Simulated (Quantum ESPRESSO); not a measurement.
# The valence band of TlClO3 as photoemission sees it, part 16 of 19

Wanted: projected DOS of TlClO3, weighted into photoemission and X-ray emission spectra, at several levels of theory.

Quantum ESPRESSO 7.5; DFT, PBEsol, plane waves, ultrasoft GBRV pseudopotentials, scalar-relativistic (the session's first sound run).

So far. Step 10 (With LDA: self-consistent run): At this level the gap is 4.10 eV on the k-mesh of the self-consistent run, which can miss the band edges. Step 13 (With LDA: bands): At this level the gap is 4.10 eV on the path.

## Step 16: Projected DOS and spectra

Level of this step: DFT, PBEsol, plane waves, ultrasoft GBRV pseudopotentials, scalar-relativistic; changed: ecutwfc = 12.0 (Quantum ESPRESSO).

projwfc.x splits the states by atom and shell, which the spectra need, since each shell has its own cross section.

The input, projwfc.in:

```
&projwfc
  prefix = 'pes'
  outdir = './tmp'
  filpdos = 'pes'
  ngauss = 0
  degauss = 0.00735
  DeltaE = 0.05
  Emin = -23.17
  Emax = 16.83
/
```

On the command line:

```bash
$ OMP_NUM_THREADS=1 mpirun -n 4 projwfc.x -nk 4 -in projwfc.in > projwfc.out
```

The log of the run:

```text
[banner, memory and clock lines left out]
Program PROJWFC v.7.5 starts

          URL

     ./tmp/pes.save/

     IMPORTANT: XC functional enforced from input :
     Exchange-correlation= PBESOL
                           (   1   4  10   8   0   0   0)
     Any further DFT definition will be discarded
     Please, verify this is what you really want

     G-vector sticks info

     Check: negative core charge=   -0.002379

     negative rho (up, down):  6.271E-02 0.000E+00

     Gaussian broadening (read from input): ngauss,degauss=   0    0.007350

     Calling projwave ....

  Problem Sizes
  natomwfc =           25
  nbnd     =           33
  nkstot   =           65
  npwx     =          462
  nkb      =           75

     Atomic states used for projection
     (read from pseudopotential files):

     state #   1: atom   1 (Tl ), wfc  1 (l=2 m= 1)
     state #   2: atom   1 (Tl ), wfc  1 (l=2 m= 2)
     state #   3: atom   1 (Tl ), wfc  1 (l=2 m= 3)
     state #   4: atom   1 (Tl ), wfc  1 (l=2 m= 4)
     state #   5: atom   1 (Tl ), wfc  1 (l=2 m= 5)
     state #   6: atom   1 (Tl ), wfc  2 (l=0 m= 1)
     state #   7: atom   1 (Tl ), wfc  3 (l=1 m= 1)
     state #   8: atom   1 (Tl ), wfc  3 (l=1 m= 2)
     state #   9: atom   1 (Tl ), wfc  3 (l=1 m= 3)
     state #  10: atom   2 (Cl ), wfc  1 (l=0 m= 1)
     state #  11: atom   2 (Cl ), wfc  2 (l=1 m= 1)
     state #  12: atom   2 (Cl ), wfc  2 (l=1 m= 2)
     state #  13: atom   2 (Cl ), wfc  2 (l=1 m= 3)
     state #  14: atom   3 (O  ), wfc  1 (l=0 m= 1)
     state #  15: atom   3 (O  ), wfc  2 (l=1 m= 1)
     state #  16: atom   3 (O  ), wfc  2 (l=1 m= 2)
     state #  17: atom   3 (O  ), wfc  2 (l=1 m= 3)
     state #  18: atom   4 (O  ), wfc  1 (l=0 m= 1)
     state #  19: atom   4 (O  ), wfc  2 (l=1 m= 1)
     state #  20: atom   4 (O  ), wfc  2 (l=1 m= 2)
     state #  21: atom   4 (O  ), wfc  2 (l=1 m= 3)
     state #  22: atom   5 (O  ), wfc  1 (l=0 m= 1)
     state #  23: atom   5 (O  ), wfc  2 (l=1 m= 1)
     state #  24: atom   5 (O  ), wfc  2 (l=1 m= 2)
     state #  25: atom   5 (O  ), wfc  2 (l=1 m= 3)

 k =   0.0000000000  0.0000000000  0.0000000000
==== e(   1) =   -22.93948 eV ====
     psi = 0.337*[#  10]+0.177*[#  14]+0.177*[#  18]+0.177*[#  22]+0.028*[#  11]
          +0.026*[#  21]+0.020*[#  16]+0.020*[#  24]+0.007*[#  17]+0.007*[#  25]
          +0.006*[#   6]+0.003*[#  15]+0.003*[#  19]+0.003*[#  23]
    |psi|^2 = 0.990
==== e(   2) =   -19.25222 eV ====
     psi = 0.269*[#  14]+0.269*[#  18]+0.269*[#  22]+0.082*[#  12]+0.082*[#  13]
          +0.005*[#  21]+0.004*[#  16]+0.004*[#  24]+0.001*[#  17]+0.001*[#  25]
          +0.001*[#  15]+0.001*[#  19]+0.001*[#  23]
    |psi|^2 = 0.991
==== e(   3) =   -19.25222 eV ====
     psi = 0.269*[#  14]+0.269*[#  18]+0.269*[#  22]+0.082*[#  12]+0.082*[#  13]
          +0.005*[#  21]+0.004*[#  16]+0.004*[#  24]+0.001*[#  17]+0.001*[#  25]
          +0.001*[#  15]+0.001*[#  19]+0.001*[#  23]
    |psi|^2 = 0.991
==== e(   4) =    -9.81269 eV ====
     psi = 0.359*[#  10]+0.132*[#  14]+0.132*[#  18]+0.132*[#  22]+0.059*[#  21]
          +0.044*[#  16]+0.044*[#  24]+0.017*[#  11]+0.015*[#  17]+0.015*[#  25]
          +0.011*[#  15]+0.011*[#  19]+0.011*[#  23]+0.011*[#   6]
    |psi|^2 = 0.996
==== e(   5) =    -5.30066 eV ====
     psi = 0.478*[#   2]+0.478*[#   3]+0.006*[#  12]+0.006*[#  13]+0.006*[#  21]
          +0.005*[#  16]+0.005*[#  24]+0.004*[#  17]+0.004*[#  25]+0.003*[#  20]
          +0.001*[#  14]+0.001*[#  18]+0.001*[#  22]
    |psi|^2 = 0.997
==== e(   6) =    -5.30066 eV ====
     psi = 0.478*[#   2]+0.478*[#   3]+0.006*[#  12]+0.006*[#  13]+0.006*[#  21]
          +0.005*[#  16]+0.005*[#  24]+0.004*[#  17]+0.004*[#  25]+0.003*[#  20]
          +0.001*[#  14]+0.001*[#  18]+0.001*[#  22]
    |psi|^2 = 0.997
==== e(   7) =    -5.23675 eV ====
     psi = 0.997*[#   1]
    |psi|^2 = 0.998
==== e(   8) =    -5.22239 eV ====
     psi = 0.492*[#   4]+0.492*[#   5]+0.002*[#  15]+0.002*[#  19]+0.002*[#  23]
          +0.002*[#  12]+0.002*[#  13]+0.001*[#  21]
    |psi|^2 = 0.997
==== e(   9) =    -5.22239 eV ====
     psi = 0.492*[#   4]+0.492*[#   5]+0.002*[#  15]+0.002*[#  19]+0.002*[#  23]
          +0.002*[#  12]+0.002*[#  13]+0.001*[#  21]
    |psi|^2 = 0.997
==== e(  10) =    -4.02272 eV ====
     psi = 0.168*[#  12]+0.168*[#  13]+0.098*[#  21]+0.081*[#  16]+0.081*[#  24]
          +0.047*[#  14]+0.047*[#  18]+0.047*[#  22]+0.045*[#  17]+0.045*[#  25]
          +0.029*[#  15]+0.029*[#  19]+0.029*[#  23]+0.027*[#  20]+0.019*[#   2]
          +0.019*[#   3]+0.006*[#   4]+0.006*[#   5]
    |psi|^2 = 0.991
==== e(  11) =    -4.02272 eV ====
     psi = 0.168*[#  12]+0.168*[#  13]+0.098*[#  21]+0.081*[#  16]+0.081*[#  24]
          +0.047*[#  14]+0.047*[#  18]+0.047*[#  22]+0.045*[#  17]+0.045*[#  25]
          +0.029*[#  15]+0.029*[#  19]+0.029*[#  23]+0.027*[#  20]+0.019*[#   2]
          +0.019*[#   3]+0.006*[#   4]+0.006*[#   5]
    |psi|^2 = 0.991
==== e(  12) =    -3.90099 eV ====
     psi = 0.593*[#  11]+0.063*[#  21]+0.047*[#  16]+0.047*[#  24]+0.044*[#  10]
          +0.042*[#   6]+0.034*[#  15]+0.034*[#  19]+0.034*[#  23]+0.016*[#  17]
          +0.016*[#  25]+0.005*[#  14]+0.005*[#  18]+0.005*[#  22]+0.004*[#   7]

    |psi|^2 = 0.990
==== e(  13) =     0.30997 eV ====
     psi = 0.918*[#   6]+0.020*[#  11]+0.009*[#  15]+0.009*[#  19]+0.009*[#  23]
          +0.009*[#  14]+0.009*[#  18]+0.009*[#  22]+0.002*[#   7]+0.002*[#  10]

    |psi|^2 = 0.997
==== e(  14) =     1.06985 eV ====
     psi = 0.247*[#  20]+0.193*[#  17]+0.193*[#  25]+0.084*[#  16]+0.084*[#  24]
          +0.035*[#  15]+0.035*[#  19]+0.035*[#  23]+0.029*[#  21]+0.015*[#   8]
          +0.015*[#   9]
    |psi|^2 = 0.968
==== e(  15) =     1.06985 eV ====
     psi = 0.247*[#  20]+0.193*[#  17]+0.193*[#  25]+0.084*[#  16]+0.084*[#  24]
          +0.035*[#  15]+0.035*[#  19]+0.035*[#  23]+0.029*[#  21]+0.015*[#   8]
          +0.015*[#   9]
    |psi|^2 = 0.968
==== e(  16) =     2.57593 eV ====
     psi = 0.200*[#  15]+0.200*[#  19]+0.200*[#  23]+0.106*[#  21]+0.080*[#  16]
          +0.080*[#  24]+0.028*[#  17]+0.028*[#  25]+0.018*[#   8]+0.018*[#   9]
          +0.005*[#  12]+0.005*[#  13]+0.002*[#  20]
    |psi|^2 = 0.973
[...]
psi = 0.200*[#  15]+0.200*[#  19]+0.200*[#  23]+0.106*[#  21]+0.080*[#  16]
[...]
+0.005*[#  12]+0.005*[#  13]+0.002*[#  20]
[...]
+0.004*[#  22]
[...]
+0.010*[#  22]
[...]
+0.010*[#  22]
[...]
+0.001*[#  16]+0.001*[#  24]
[...]
+0.001*[#  16]+0.001*[#  24]
[...]
+0.001*[#  15]+0.001*[#  19]+0.001*[#  23]
[...]
+0.001*[#  15]+0.001*[#  19]+0.001*[#  23]
[...]
+0.012*[#  15]+0.012*[#  19]+0.012*[#  23]+0.009*[#   6]
[...]
+0.001*[#  22]
[...]
+0.001*[#  16]+0.001*[#  24]
[...]
+0.001*[#  21]+0.001*[#  16]+0.001*[#  24]
[...]
+0.016*[#   3]+0.005*[#   4]+0.005*[#   5]
[...]
+0.001*[#   8]+0.001*[#   9]
[...]
+0.002*[#  10]+0.001*[#  12]+0.001*[#  13]
[...]
+0.016*[#   9]+0.001*[#   2]+0.001*[#   3]
[...]
+0.001*[#  22]
[...]
+0.002*[#   8]+0.002*[#   9]
[...]
+0.007*[#  22]+0.004*[#  15]+0.004*[#  19]+0.004*[#  23]
[...]
+0.003*[#  22]+0.002*[#  15]+0.002*[#  19]+0.002*[#  23]
[...]
+0.010*[#  22]
[...]
+0.001*[#  22]
[...]
+0.001*[#  25]
[...]
+0.002*[#   8]+0.002*[#   9]
[...]
k =   0.0000000000 -0.2159232963  0.1310747757
[...]
+0.003*[#  23]+0.002*[#   6]
[...]
+0.002*[#  25]+0.001*[#  15]+0.001*[#  19]+0.001*[#  23]
[...]
+0.002*[#   9]
[...]
+0.003*[#  25]+0.002*[#  20]
[...]
+0.001*[#  19]+0.001*[#  23]
[...]
+0.001*[#  11]+0.001*[#  21]
[...]
+0.001*[#  24]
[...]
+0.001*[#  24]+0.001*[#  15]+0.001*[#  19]+0.001*[#  23]
[...]
+0.003*[#   9]
[...]
+0.002*[#  13]+0.002*[#  20]
[...]
+0.001*[#   4]+0.001*[#   5]
[...]
+0.003*[#   6]+0.002*[#  14]+0.002*[#  18]+0.002*[#  22]
[...]
+0.002*[#  22]
[...]
+0.010*[#  22]
[...]
+0.005*[#  20]+0.003*[#  14]+0.003*[#  18]+0.003*[#  22]
[...]
+0.001*[#   8]+0.001*[#   9]
[...]
+0.002*[#  12]+0.002*[#  13]
[...]
+0.001*[#  19]+0.001*[#  23]
[...]
k =   0.0000000000 -0.3238849445  0.1966121635
[...]
+0.008*[#  18]+0.008*[#  22]+0.005*[#  11]+0.001*[#   6]
[...]
+0.016*[#  23]+0.006*[#  14]+0.006*[#  18]+0.006*[#  22]
[...]
+0.004*[#  14]+0.004*[#  18]+0.004*[#  22]+0.002*[#  20]
[...]
+0.003*[#  15]+0.003*[#  19]+0.003*[#  23]+0.002*[#  20]
[...]
psi = 0.004*[#  12]+0.004*[#  13]
[...]
k =   0.0000000000  0.4318465927 -0.2621495514
[...]
+0.001*[#  18]+0.001*[#  22]+0.001*[#   2]+0.001*[#   3]
[...]
psi = 0.004*[#  12]+0.004*[#  13]
[...]
k =  -0.0934975300 -0.0539808241  0.1310747757
[...]
k =  -0.0934975300 -0.1619424722  0.1966121635
[...]
k =  -0.0934975300 -0.2699041204  0.2621495514
[...]
k =  -0.0934975300  0.4858274167 -0.1966121635
[...]
k =  -0.0934975300  0.3778657686 -0.1310747757
[...]
+0.026*[#  23]+0.025*[#  17]+0.025*[#  25]+
[... cut ...]
[...]
+0.003*[#   7]+0.003*[#  11]+0.002*[#  20]
[...]
+0.003*[#  17]+0.003*[#  25]+0.003*[#  20]
[...]
+0.003*[#  17]+0.003*[#  25]+0.002*[#  20]+0.002*[#  11]
[...]
k =   0.5609851797  0.3238849445 -0.3932243271
[...]
+0.005*[#   7]+0.004*[#  15]+0.004*[#  19]+0.004*[#  23]
[...]
+0.001*[#  16]+0.001*[#  24]
[...]
psi = 0.249*[#   4]+0.249*[#   5]+0.248*[#   2]+0.248*[#   3]
[...]
+0.003*[#   7]+0.002*[#   2]+0.002*[#   3]+0.001*[#   6]
[...]
+0.001*[#  18]+0.001*[#  22]
[...]
+0.003*[#  13]+0.001*[#  10]
[...]
+0.001*[#  14]+0.001*[#  18]+0.001*[#  22]
[...]
+0.005*[#  23]+0.002*[#  14]+0.002*[#  18]+0.002*[#  22]
[...]
+0.006*[#  23]+0.004*[#  12]+0.004*[#  13]
[...]
+0.001*[#  17]+0.001*[#  25]
[...]
+0.002*[#  23]+0.001*[#   8]+0.001*[#   9]
[...]
+0.001*[#   9]+0.001*[#  10]+0.001*[#  17]+0.001*[#  25]
[...]
+0.003*[#  21]+0.003*[#  24]+0.003*[#  25]
[...]
k =   0.5609851797  0.2159232963 -0.3276869392
[...]
+0.001*[#   7]
[...]
+0.001*[#  23]
[...]
+0.002*[#   9]
[...]
+0.002*[#  23]+0.001*[#  20]
[...]
+0.002*[#  20]+0.001*[#  12]+0.001*[#  13]
[...]
+0.001*[#  10]+0.001*[#  11]
[...]
+0.001*[#  20]+0.001*[#  17]+0.001*[#  25]
[...]
psi = 0.256*[#   2]+0.256*[#   3]+0.240*[#   4]+0.240*[#   5]
[...]
+0.003*[#   6]+0.002*[#   2]+0.002*[#   3]+0.002*[#   7]
[...]
+0.001*[#   3]
[...]
+0.001*[#   8]+0.001*[#   9]
[...]
+0.002*[#  14]+0.002*[#  18]+0.002*[#  22]+0.001*[#   7]
[...]
+0.001*[#   6]
    |psi|^2 = 0.971
==== e(  15) =     1.67007 eV ====
     psi = 0.177*[#   6]+0.132*[#  20]+0.116*[#  17]+0.116*[#  25]+0.084*[#  16]
[...]
+0.001*[#   1]
    |psi|^2 = 0.980
==== e(  16) =     2.36849 eV ====
     psi = 0.189*[#  15]+0.189*[#  19]+0.189*[#  23]+0.087*[#  21]+0.070*[#  16]
[...]
+0.001*[#   2]+0.001*[#   3]
    |psi|^2 = 0.977
==== e(  17) =     2.62258 eV ====
     psi = 0.251*[#   6]+0.142*[#  15]+0.142*[#  19]+0.142*[#  23]+0.065*[#  21]
[...]
+0.002*[#  11]
    |psi|^2 = 0.983
==== e(  18) =     3.27109 eV ====
     psi = 0.300*[#  20]+0.226*[#  17]+0.226*[#  25]+0.077*[#  16]+0.077*[#  24]
[...]
|psi|^2 = 0.991
==== e(  19) =     3.78686 eV ====
     psi = 0.198*[#  15]+0.198*[#  19]+0.198*[#  23]+0.120*[#  11]+0.066*[#  10]
          +0.036*[#   7]+0.025*[#  20]+0.023*[#   6]+0.020*[#  17]+0.020*[#  25]
          +0.011*[#  16]+0.011*[#  24]+0.011*[#   8]+0.011*[#   9]+0.007*[#  21]
          +0.001*[#   1]
    |psi|^2 = 0.962
==== e(  20) =     8.01581 eV ====
     psi = 0.448*[#   7]+0.096*[#   8]+0.096*[#   9]+0.034*[#  15]+0.034*[#  19]
          +0.034*[#  23]+0.031*[#  10]+0.028*[#  12]+0.028*[#  13]+0.018*[#  21]
          +0.017*[#  16]+0.017*[#  24]+0.015*[#  17]+0.015*[#  25]+0.015*[#  14]
          +0.015*[#  18]+0.015*[#  22]+0.014*[#  20]+0.009*[#  11]
    |psi|^2 = 0.978
==== e(  21) =     8.52270 eV ====
     psi = 0.237*[#   8]+0.237*[#   9]+0.084*[#  12]+0.084*[#  13]+0.042*[#  15]
          +0.042*[#  19]+0.042*[#  23]+0.027*[#  20]+0.023*[#  17]+0.023*[#  25]
          +0.021*[#   7]+0.016*[#  16]+0.016*[#  24]+0.012*[#  21]+0.011*[#  14]
          +0.011*[#  18]+0.011*[#  22]+0.008*[#  11]+0.002*[#  10]+0.001*[#   6]

    |psi|^2 = 0.952
==== e(  22) =     8.76536 eV ====
     psi = 0.221*[#   7]+0.165*[#   8]+0.165*[#   9]+0.068*[#  12]+0.068*[#  13]
          +0.030*[#  21]+0.029*[#  15]+0.029*[#  19]+0.029*[#  23]+0.025*[#  16]
```

Wall time 1.2 s (4 MPI ranks of Arm Neoverse V2, shared host).

The run finished. A setting was moved off its sound value on purpose, so it serves as a test and not as the result.

The fault put into the input: a cutoff far too low (ecutwfc = 12.0).

Side by side:

```
                                                                             quantity  this run  sound run  difference
                                                           gap from the DOS mesh (eV)     2.997      4.198       -1.20
share of occupied states in no projected shell (of the occupied states in the window)    0.0108      0.012    -0.00120
```

One result that differs is the gap from the DOS mesh, 3.00 eV against 4.20 eV.

(Continued in part 17 of 19.)

[Logs are printed without paths, hosts, clocks, repeated set-up lines and the standing remarks that a program may print on its own settings, such as how far it seeks lower states.]

[Hosts, paths, dates, database ids (printed as entryN), source tags and the programs' standing remarks are cut or masked in the printed files.]

[Maps of the electrostatic potential energy from the unnamed code leave out the sawtooth potential of an applied field or a dipole correction, so their vacuum need not be flat; work functions include it.]

[Peak lists hold at most the 14 tallest peaks of each spectrum; further lines can be left out.]
